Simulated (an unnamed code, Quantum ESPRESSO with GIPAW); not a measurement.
## Shieldings and field gradients in ZnCl2

What would the 35Cl NMR spectrum of ZnCl2 look like, and which site gives which line?

Method: DFT, LDA, plane-wave PAW (pslibrary 1.0.0 recipes), scalar-relativistic, GIPAW; a patched development version of the program, in Quantum ESPRESSO with GIPAW 8.0dev (patched build).

The database entry behind the starting cell has ideal inner coordinates that were not refined, so it need not match the best structure at ambient conditions.

### 1. Set-up

The structure is trigonal, space group R-3m (No. 166). The conventional cell has a = 3.774 Å, b = 3.774 Å, c = 17.765 Å, α = 90.00°, β = 90.00°, γ = 120.00°. Zn has 6 Cl at 2.50 Å nearest. Cl has 3 Zn at 2.50 Å nearest. Farther neighbours and most contacts between anions are not listed.

The cell is an entry of the Crystallography Open Database; it need not be the form that is stable at ambient conditions. A first single point, before any relaxation, gave a pressure of -10.1 GPa: the cell is larger than this functional's rest cell.

This structure had its atoms relaxed beforehand (DFT, LDA, plane-wave PAW (pslibrary 1.0.0 recipes), Quantum ESPRESSO with GIPAW), starting from the database entry, since shieldings follow bond lengths closely.

### 2. Ground state

The shielding is a linear response of the occupied states, which this run provides. It is converged far beyond what an energy needs, since the response uses the wavefunctions themselves. No empty states are asked for: the response is solved without them. The mesh has a spacing of 0.33 Å⁻¹ at most. The PAW files were made with ld1.x from the pslibrary 1.0.0 recipes, with GIPAW reconstruction switched on.

File scf.in:

```
&control
  calculation = 'scf'
  prefix = 'x'
  outdir = './tmp/'
  pseudo_dir = './'
/
&system
  ibrav = 0
  nat = 3
  ntyp = 2
  ecutwfc = 55
  ecutrho = 330
  nbnd = 13
/
&electrons
  conv_thr = 1.0d-10
  mixing_beta = 0.7
  electron_maxstep = 100
/
ATOMIC_SPECIES
  Zn 65.380 Zn.lda-dn-kjpaw_psl.1.0.0-gipaw.UPF
  Cl 35.450 Cl.lda-n-kjpaw_psl.1.0.0-gipaw.UPF
CELL_PARAMETERS angstrom
  1.88700000 1.08945996 5.92166667
  -1.88700000 1.08945996 5.92166667
  0.00000000 -2.17891992 5.92166667
ATOMIC_POSITIONS crystal
  Zn 0.00000000 0.00000000 -0.00000000
  Cl 0.73598066 0.73598066 0.73598066
  Cl 0.26401934 0.26401934 0.26401934
K_POINTS automatic
  6 6 6 0 0 0
```

Started as:

```console
$ mpirun -np 2 pw.x -nk 2 -in scf.in > scf.out
```

Log:

```text
using ibrav=0 with symmetry is DISCOURAGED, use correct ibrav instead

     bravais-lattice index     =            0
     lattice parameter (alat)  =      11.9238  a.u.
     unit-cell volume          =     492.9183 (a.u.)^3
     number of atoms/cell      =            3
     number of atomic types    =            2
     number of electrons       =        26.00
     number of Kohn-Sham states=           13
     kinetic-energy cutoff     =      55.0000  Ry
     charge density cutoff     =     330.0000  Ry
     scf convergence threshold =      1.0E-10
     mixing beta               =       0.7000
     number of iterations used =            8  plain     mixing
     Exchange-correlation= SLA-PZ-NOGX-NOGC
                           (   1   1   0   0   0   0   0)
[...]
Zn               12.00    65.38000     Zn( 1.00)
     Cl                7.00    35.45000     Cl( 1.00)

     12 Sym. Ops., with inversion, found
[...]
number of k points=    32
[...]
Dense  grid:    49973 G-vectors     FFT dimensions: (  72,  72,  72)

     Smooth grid:    27125 G-vectors     FFT dimensions: (  60,  60,  60)

     Check: negative core charge=   -0.000001

     Initial potential from superposition of free atoms

     starting charge      25.9973, renormalised to      26.0000
     Starting wfcs are   17 randomized atomic wfcs

     Self-consistent Calculation

     iteration #  1     ecut=    55.00 Ry     beta= 0.70
     Davidson diagonalization with overlap
     ethr =  1.00E-02,  avg # of iterations =  1.2

     Threshold (ethr) on eigenvalues was too large:
     Diagonalizing with lowered threshold

     Davidson diagonalization with overlap
     ethr =  2.49E-04,  avg # of iterations =  3.4

     total energy              =    -391.86121384 Ry
     estimated scf accuracy    <       0.05617475 Ry

     iteration #  2     ecut=    55.00 Ry     beta= 0.70
     Davidson diagonalization with overlap
     ethr =  2.16E-04,  avg # of iterations =  3.1

     total energy              =    -391.87696954 Ry
     estimated scf accuracy    <       0.01287132 Ry

     iteration #  3     ecut=    55.00 Ry     beta= 0.70
[...]
total energy              =    -391.87929214 Ry
     estimated scf accuracy    <       0.00130311 Ry

[...]
total energy              =    -391.87981591 Ry
[...]
iteration # 12     ecut=    55.00 Ry     beta= 0.70
     Davidson diagonalization with overlap
     ethr =  1.96E-12,  avg # of iterations =  2.0

     total energy              =    -391.87981591 Ry
     estimated scf accuracy    <          1.5E-10 Ry

     iteration # 13     ecut=    55.00 Ry     beta= 0.70
     Davidson diagonalization with overlap
     ethr =  5.82E-13,  avg # of iterations =  3.8

     End of self-consistent calculation
     [one-electron energies left out]

!    total energy              =    -391.87981591 Ry
     total all-electron energy =     -5427.781408 Ry
     estimated scf accuracy    <          1.7E-12 Ry

     The total energy is the sum of the following terms:
     one-electron contribution =    -134.13434270 Ry
     hartree contribution      =      87.60926084 Ry
     xc contribution           =     -67.86689365 Ry
     ewald contribution        =    -101.12599316 Ry
     one-center paw contrib.   =    -176.36184725 Ry

     convergence has been achieved in  13 iterations
[...]
JOB DONE.
```

It converged in 13 cycles to an estimated accuracy of 2e-12 Ry, on 32 irreducible k-points.

### 3. Magnetic response

The job finds the current that a weak uniform field induces (applied as a long wave, q_gipaw) and the field that this current makes at each nucleus. On atoms with p or d valence electrons much of the paramagnetic part arises close to the nucleus, where the PAW partial waves rebuild the true states. pawproj makes the reconstruction use the PAW data sets' own projectors.

File nmr.in:

```
&inputgipaw
  job = 'nmr'
  prefix = 'x'
  tmp_dir = './tmp/'
  restart_mode = 'from_scratch'
  verbosity = 'low'
  q_gipaw = 0.01
  spline_ps = .true.
  conv_threshold = 1.0d-14
  use_nmr_macroscopic_shape = .true.
  pawproj(1) = .true.
  pawproj(2) = .true.
/
```

Started as:

```console
$ mpirun -np 2 gipaw.x -nk 2 -in nmr.in > nmr.out
```

Log:

```text
[banner, memory and clock lines left out]
[a note of our patched build left out]

     Parallelizing q-star over 1 images

     IMPORTANT: XC functional enforced from input :
     Exchange-correlation= PZ
                           (   1   1   0   0   0   0   0)
     Any further DFT definition will be discarded
     Please, verify this is what you really want

     Check: negative core charge=   -0.000001
[...]
WARNING: some symmetry operations do not permute x, y and z, so the susceptibility and the shape term are
     wrong: all shieldings move alike (in wurtzite BN nosym gave 13 and 6 ppm more at 3 and 6 points an axis).
     Run pw.x with nosym, and raise the mesh until the susceptibility stays

     alpha_pv=     28.0924 eV

     spline_ps is .false., expect some extrapolation errors

     q-space interpolation up to    66.00 Rydberg

     GIPAW job: nmr
     NMR macroscopic correction: yes
             0.6667          0.0000          0.0000
             0.0000          0.6667          0.0000
             0.0000          0.0000          0.6667
[...]
Computing the magnetic susceptibility     isolve=0    ethr=  0.1000E-13
     Starting from scratch
     k-point #    1 of    16      pool #  1
[...]
End of magnetic susceptibility calculation

     f-sum rule (1st term):
           -21.0293          0.0000          0.0000
             0.0000        -21.0293         -0.0000
            -0.0000         -0.0000        -20.9949

     f-sum rule (2nd term):
            -0.3073         -0.0000         -0.0000
             0.0000         -0.3073         -0.0000
            -0.0000         -0.0000         -0.3335

     f-sum rule (should be   -21.3287):
           -21.3366          0.0000          0.0000
             0.0000        -21.3366         -0.0000
            -0.0000         -0.0000        -21.3285

[... susceptibilities left out ...]
     Contributions to the NMR chemical shifts: -------------------------------

     Macroscopic shape contribution in ppm:                    8.64
             8.9555          0.0000          0.0000
            -0.0000          8.9555          0.0000
             0.0000         -0.0000          8.0237

     Core contribution in ppm:

     Atom  1  Zn  pos: (  0.000000  0.000000  0.000000)  core sigma:        2273.23
     Atom  2  Cl  pos: ( -0.000000 -0.000000  2.072119)  core sigma:        1048.51
     Atom  3  Cl  pos: ( -0.000000 -0.000000  0.743334)  core sigma:        1048.51

     Bare contribution in ppm:

     Atom  1  Zn  pos: (  0.000000  0.000000  0.000000)  bare sigma:          37.21
[...]
Atom  2  Cl  pos: ( -0.000000 -0.000000  2.072119)  bare sigma:          35.34
[...]
Atom  3  Cl  pos: ( -0.000000 -0.000000  0.743334)  bare sigma:          35.34
[...]
Diamagnetic contribution in ppm:

     Atom  1  Zn  pos: (  0.000000  0.000000  0.000000)  dia sigma:         214.35
[...]
Atom  2  Cl  pos: ( -0.000000 -0.000000  2.072119)  dia sigma:          -7.82
[...]
Atom  3  Cl  pos: ( -0.000000 -0.000000  0.743334)  dia sigma:          -7.82
[...]
Paramagnetic contribution in ppm:

     Atom  1  Zn  pos: (  0.000000  0.000000  0.000000)  para sigma:         849.81
[...]
Atom  2  Cl  pos: ( -0.000000 -0.000000  2.072119)  para sigma:        -777.52
[...]
Atom  3  Cl  pos: ( -0.000000 -0.000000  0.743334)  para sigma:        -777.52
[...]
Paramagnetic US occ-occ contribution in ppm:

     Atom  1  Zn  pos: (  0.000000  0.000000  0.000000)  para_oo sigma:          -1.21
[...]
Atom  2  Cl  pos: ( -0.000000 -0.000000  2.072119)  para_oo sigma:          -1.65
[...]
Atom  3  Cl  pos: ( -0.000000 -0.000000  0.743334)  para_oo sigma:          -1.65
[...]
Paramagnetic US L_R Q_R contribution in ppm:

     Atom  1  Zn  pos: (  0.000000  0.000000  0.000000)  para_lq sigma:       -1767.04
[...]
Atom  2  Cl  pos: ( -0.000000 -0.000000  2.072119)  para_lq sigma:         171.68
[...]
Atom  3  Cl  pos: ( -0.000000 -0.000000  0.743334)  para_lq sigma:         171.68
[...]
Total NMR chemical shifts in ppm: ---------------------------------------
     (adopting the Simpson convention for anisotropy and asymmetry)-----------

     Atom  1  Zn  pos: (  0.000000  0.000000  0.000000)  Total sigma:        1615.00
          1638.7287         -0.0000          0.0000
            -0.0000       1638.7287          0.0000
            -0.0000          0.0000       1567.5524

     Zn      1    anisotropy:    -71.18    eta:    0.0000
[...]
Atom  2  Cl  pos: ( -0.000000 -0.000000  2.072119)  Total sigma:         477.18
           524.0374          0.0000          0.0000
            -0.0000        524.0374          0.0000
             0.0000          0.0000        383.4794

     Cl      2    anisotropy:   -140.56    eta:    0.0000
[...]
Atom  3  Cl  pos: ( -0.000000 -0.000000  0.743334)  Total sigma:         477.18
[... its tensor is left out ...]
```

The f-sum rule is met to 0.0079 of 21.3 (0.04 %). Converged shieldings require that this miss be small, but a small miss does not prove them. gipaw.x warns that with these symmetry operations the susceptibility and the shape term are unreliable; the other terms are not touched.

From the symmetric part of each tensor, with principal values σ11 ≤ σ22 ≤ σ33: σ_iso is their mean, the span is σ33 − σ11 and the skew 3(σ_iso − σ22)/span. (gipaw.x prints an anisotropy in another convention.)

```
site  atom no.  atoms in cell  σ_iso (ppm)  span (ppm)   skew
  Zn         1              1         1606          70  -1.00
  Cl         2              2        468.5       139.6  -1.00
```

The printed totals hold a macroscopic shape term of 8.6 ppm, which is taken off the shieldings here and below (some reference lines add a sphere's term back, as they say). It is the term of a spherical sample, from the valence susceptibility, a rough estimate, since the susceptibility converges slowly and lacks part of the PAW terms, above all in hexagonal and trigonal cells. Differences within the crystal don't depend on it, but shieldings of different compounds can't be compared to better than a few ppm without it.

An axis of order three or more runs through Zn and Cl, so two principal values coincide and the skew is ±1. In this run the largest span is that of Cl (site symmetry 3m), with principal values 375.5, 515.1 and 515.1 ppm.

### 4. Quadrupolar couplings

35Cl and 67Zn have a quadrupole moment, which couples to the field gradient and broadens the lines. The gradient is a property of the ground-state density and needs no response; it is taken from a second code that counts the whole PAW charge. C_Q = eQV_zz/h, with Q = -0.08112 barn for 35Cl, 0.122 barn for 67Zn.

This step: DFT, LDA, plane-wave PAW, default files (PAW set soft_2), scalar-relativistic, field gradients (unnamed code), on the same atoms.

File input.yaml:

```yaml
crystal:
  lattice:
    - [1.887, 1.089459958, 5.9216666667]
    - [-1.887, 1.089459958, 5.9216666667]
    - [0.0, -2.1789199159, 5.9216666667]
  atoms:
    - { symbol: Zn, position: [0.0, 0.0, 0.0] }
    - { symbol: Cl, position: [0.7359806618, 0.7359806618, 0.7359806618] }
    - { symbol: Cl, position: [0.2640193382, 0.2640193382, 0.2640193382] }
kpoints:
  mp_grid: { grid: [6, 6, 6] }
scf:
  occupations: { method: fixed }
hamiltonian:
  xc: lda
output:
  forces: false
  stress: false
  efg: { quadrupole_moments_barn: { Zn: 0.122, Cl: -0.08112 } }
```

Started as:

```console
$ dft run input.yaml --threads 2 --pin off --max-ram 4096MiB --backend cpu --events-out ev --progress --plain --runs-dir out
```

Log:

```text
[... set-up, SCF cycles and energies left out ...]
--- PAW observables at the nuclei: V_zz in 10²¹ V/m², potentials from the cell's mean, atoms counted from 1 ---
  atom   1  Zn V_zz =    +2.242984   η = 0.0000   by run symmetry: allowed   C_q = +6.6167 MHz
  atom   2  Cl V_zz =    -7.763554   η = 0.0000   by run symmetry: allowed   C_q = +15.2280 MHz
  atom   3  Cl V_zz =    -7.763554   η = 0.0000   by run symmetry: allowed   C_q = +15.2280 MHz
[the lines on potentials at the nuclei are left out]
```

The job ended after 3.7 s (2 threads; peak memory 0.34 GiB).

gipaw.x (job efg) gives them too; on PAW files it lacks the augmentation charge of neighbouring atoms. V_zz in 10²¹ V/m²:

```
site  unnamed  gipaw.x  η_Q, first  η_Q, second
  Zn   2.243    1.437        0.00         0.00
  Cl  -7.764   -8.375        0.00         0.00
```

Among gradients over 0.05 the ratio is farthest from one on Zn, by 36 %; the first column is used below.

Among nuclei of half-integer spin the second-order effect is largest for 35Cl on Cl (spin 3/2, C_Q 15.23 MHz): at 9.4 T it moves the centre of gravity of the MAS line by -3761 ppm from δ_iso, and by a quarter of that at twice the field, by δ_Q = −(3/40)(C_Q/ν0)²(1 + η²/3)[I(I+1) − 3/4]/[I²(2I−1)²] × 10⁶ ppm with ν0 = 39.3 MHz. A line so broad is out of reach of MAS and is recorded static.

### 5. Sites, surroundings and shifts

Spectra are read against a reference compound, and shifts rise as shieldings fall. A slope other than one corrects for the functional's tendency to overstate or understate differences of shielding.

Reference lines, from the same functional and files: 35Cl: δ = (871.2 − σ) / 1.109, zero at aqueous Cl-, fitted to 4 measured values, from AlCl3, CuCl, KCl and NaCl, with a scatter of 3.1 ppm r.m.s., on σ without the shape term. Kinds of site that fitted badly were split off after the misses were seen, so the scatter is that of the points kept.

Covalently bonded atoms count as neighbours within 1.18 times the sum of their radii. Otherwise a cation's neighbours lie within 1.2 times its shortest bond (1.3 for large cations, each anion's radius taken off where they differ), and an anion's are the cations that count it.

```
site  atom no.  atoms in cell  surroundings  bonds (Å)  δ_iso (ppm)  C_Q (MHz)   η_Q
  Zn         1              1         ZnCl6      2.503            -       6.62  0.00
  Cl         2              2  bound to Zn3      2.503        363.1      15.23  0.00
```

Simulated spectrum: 35Cl static powder, 23.5 T (98.1 MHz), central transition to second order, lines broadened by 61 ppm; rigid lattice, with dipolar and J couplings and satellite transitions left out.

δ (ppm), intensity and a bar:
```
     1817       0.00 
     1699       0.00 
     1581       0.01 
     1464       0.42 #############
     1427       0.71 #####################
     1355       0.41 ############
     1237       0.27 ########
     1119       0.22 #######
     1010       0.19 ######
      892       0.17 #####
      774       0.16 #####
      665       0.15 #####
      547       0.15 ####
      430       0.17 #####
      312       0.18 #####
      203       0.18 #####
       85       0.18 #####
      -33       0.18 #####
     -142       0.18 #####
     -260       0.18 #####
     -378       0.19 ######
     -487       0.19 ######
     -604       0.20 ######
     -722       0.21 ######
     -840       0.22 ######
     -949       0.23 #######
    -1067       0.25 #######
    -1185       0.28 ########
    -1294       0.32 #########
    -1412       0.39 ############
    -1530       0.61 ##################
    -1593       1.00 ##############################
    -1638       0.43 #############
    -1756       0.01 
    -1874       0.00 
    -1983       0.00
```

Most prominent maxima (ppm: height): 1427: 0.71, -1593: 1.00.

Simulated spectrum: 67Zn static powder, 9.4 T (25.1 MHz), central transition to second order, lines broadened by 43 ppm; the axis counts ppm from the isotropic position of Zn, as −Δσ; rigid lattice, with dipolar and J couplings and satellite transitions left out.

offset (ppm), intensity and a bar:
```
     1015       0.00 
      933       0.00 
      851       0.01 
      769       0.42 #############
      743       0.71 #####################
      693       0.41 ############
      611       0.27 ########
      529       0.22 #######
      453       0.19 ######
      371       0.17 #####
      289       0.16 #####
      213       0.15 #####
      131       0.15 ####
       49       0.16 #####
      -33       0.18 #####
     -109       0.18 #####
     -191       0.18 #####
     -273       0.18 #####
     -349       0.18 #####
     -431       0.18 #####
     -513       0.19 ######
     -589       0.19 ######
     -671       0.20 ######
     -753       0.21 ######
     -836       0.22 ######
     -911       0.23 #######
     -993       0.25 #######
    -1076       0.28 ########
    -1151       0.32 #########
    -1233       0.39 ############
    -1316       0.61 ##################
    -1360       1.00 ##############################
    -1391       0.43 #############
    -1473       0.01 
    -1556       0.00 
    -1631       0.00
```

Most prominent maxima (ppm: height): 743: 0.71, -1360: 1.00.

### 6. Other settings and structures

Each row names what was changed: the structure as given shows what the relaxation did.

Changes of σ_iso (ppm) against the run above (LDA, cutoffs 55 and 330 Ry, mesh 6×6×6).

```
               run  f-sum miss      Zn     Cl
structure as given       0.011  +161.3  -62.9
```

### 7. What came out

```json
{
 "35Cl shift": "363.1 ppm",
 "35Cl size of C_Q": "15.23 MHz",
 "67Zn shielding without shape term": "1606 ppm",
 "67Zn size of C_Q": "6.62 MHz"
}
```

**Reading.** 35Cl has one site (bound to Zn3), with isotropic shift 363.1 ppm and C_Q 15.23 MHz. A finer mesh and a higher cutoff were not carried through on these files. This build of gipaw.x prints that it is not audited and that its numbers are no references by themselves. It also reports spline_ps as false although the input sets it; why was not traced.

[Banner, clock, file and message-heading lines were taken out of the pw.x and gipaw.x logs.]

[Logs are printed without paths, hosts, clocks, repeated set-up lines and the standing remarks that a program may print on its own settings, such as how far it seeks lower states.]

[Hosts, paths, dates, database ids (printed as entryN), source tags and the programs' standing remarks are cut or masked in the printed files.]

[Where no reference line passes its bar on scatter, no shift is given, so a measured shift of this compound may stand uncompared.]
